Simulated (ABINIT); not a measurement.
An input for ABINIT 10.8.3 (LiTaO3 (R3c)):

```
acell 3*1.0 Angstrom
rprim 
  2.576999999999 1.487831643701 4.594333333300
  -2.576999999999 1.487831643701 4.594333333300
  -0.000000000000 -2.975663287402 4.594333333300
ntypat 3
znucl 3 73 8
natom 10
typat 1 1 2 2 3 3 3 3 3 3
xred 
  0.280800000000 0.280800000000 0.280800000000
  0.780800000000 0.780800000000 0.780800000000
  0.000900000000 0.000900000000 0.000900000000
  0.500900000000 0.500900000000 0.500900000000
  0.119270000000 0.363700000000 0.726430000000
  0.726430000000 0.119270000000 0.363700000000
  0.363700000000 0.726430000000 0.119270000000
  0.226430000000 0.863700000000 0.619270000000
  0.863700000000 0.619270000000 0.226430000000
  0.619270000000 0.226430000000 0.863700000000
pp_dirpath "pseudos"
pseudos "Li.upf, Ta.upf, O.upf"
ecut 36
ngkpt 2 2 2
nshiftk 1
shiftk 0 0 0
kptopt 1
chksymbreak 0
iscf -2
irdden 1
istwfk *1
nband 217
nbdbuf 18
tolwfr 1e-09
nstep 60
prtvol 0
indata_prefix "in"
outdata_prefix "out"
tmpdata_prefix "tmp"
```

```sh
OMP_NUM_THREADS=1 mpirun -n 4 abinit run.abi > log
```

**Question.** Estimate wall time and host memory on 4 MPI ranks of Arm Neoverse V1, shared host.

It took 89 s; on shared hardware allow 44 s to 3 min. Peak host memory was 0.5 GiB.

[Paths, hosts, dates, memory and timing lines, banners, echoed tables and standing remarks are left out of the program output.]

[Logs are printed without paths, hosts, clocks, repeated set-up lines and the standing remarks that a program may print on its own settings, such as how far it seeks lower states.]

[Runs of the session that timed out or met a known fault of the program may be left out.]

[Hosts, paths, dates, database ids (printed as entryN), source tags and the programs' standing remarks are cut or masked in the printed files.]

[G0W0 gaps are taken among the corrected bands and points alone; a level outside them can change the order at an edge.]

[Where the unnamed code stands beside ABINIT at settings called matched, ABINIT's density can come from a denser mesh and the files from another edition; pairs whose starting gaps differed by over 0.03 eV were left out, so agreement reads better than it is.]
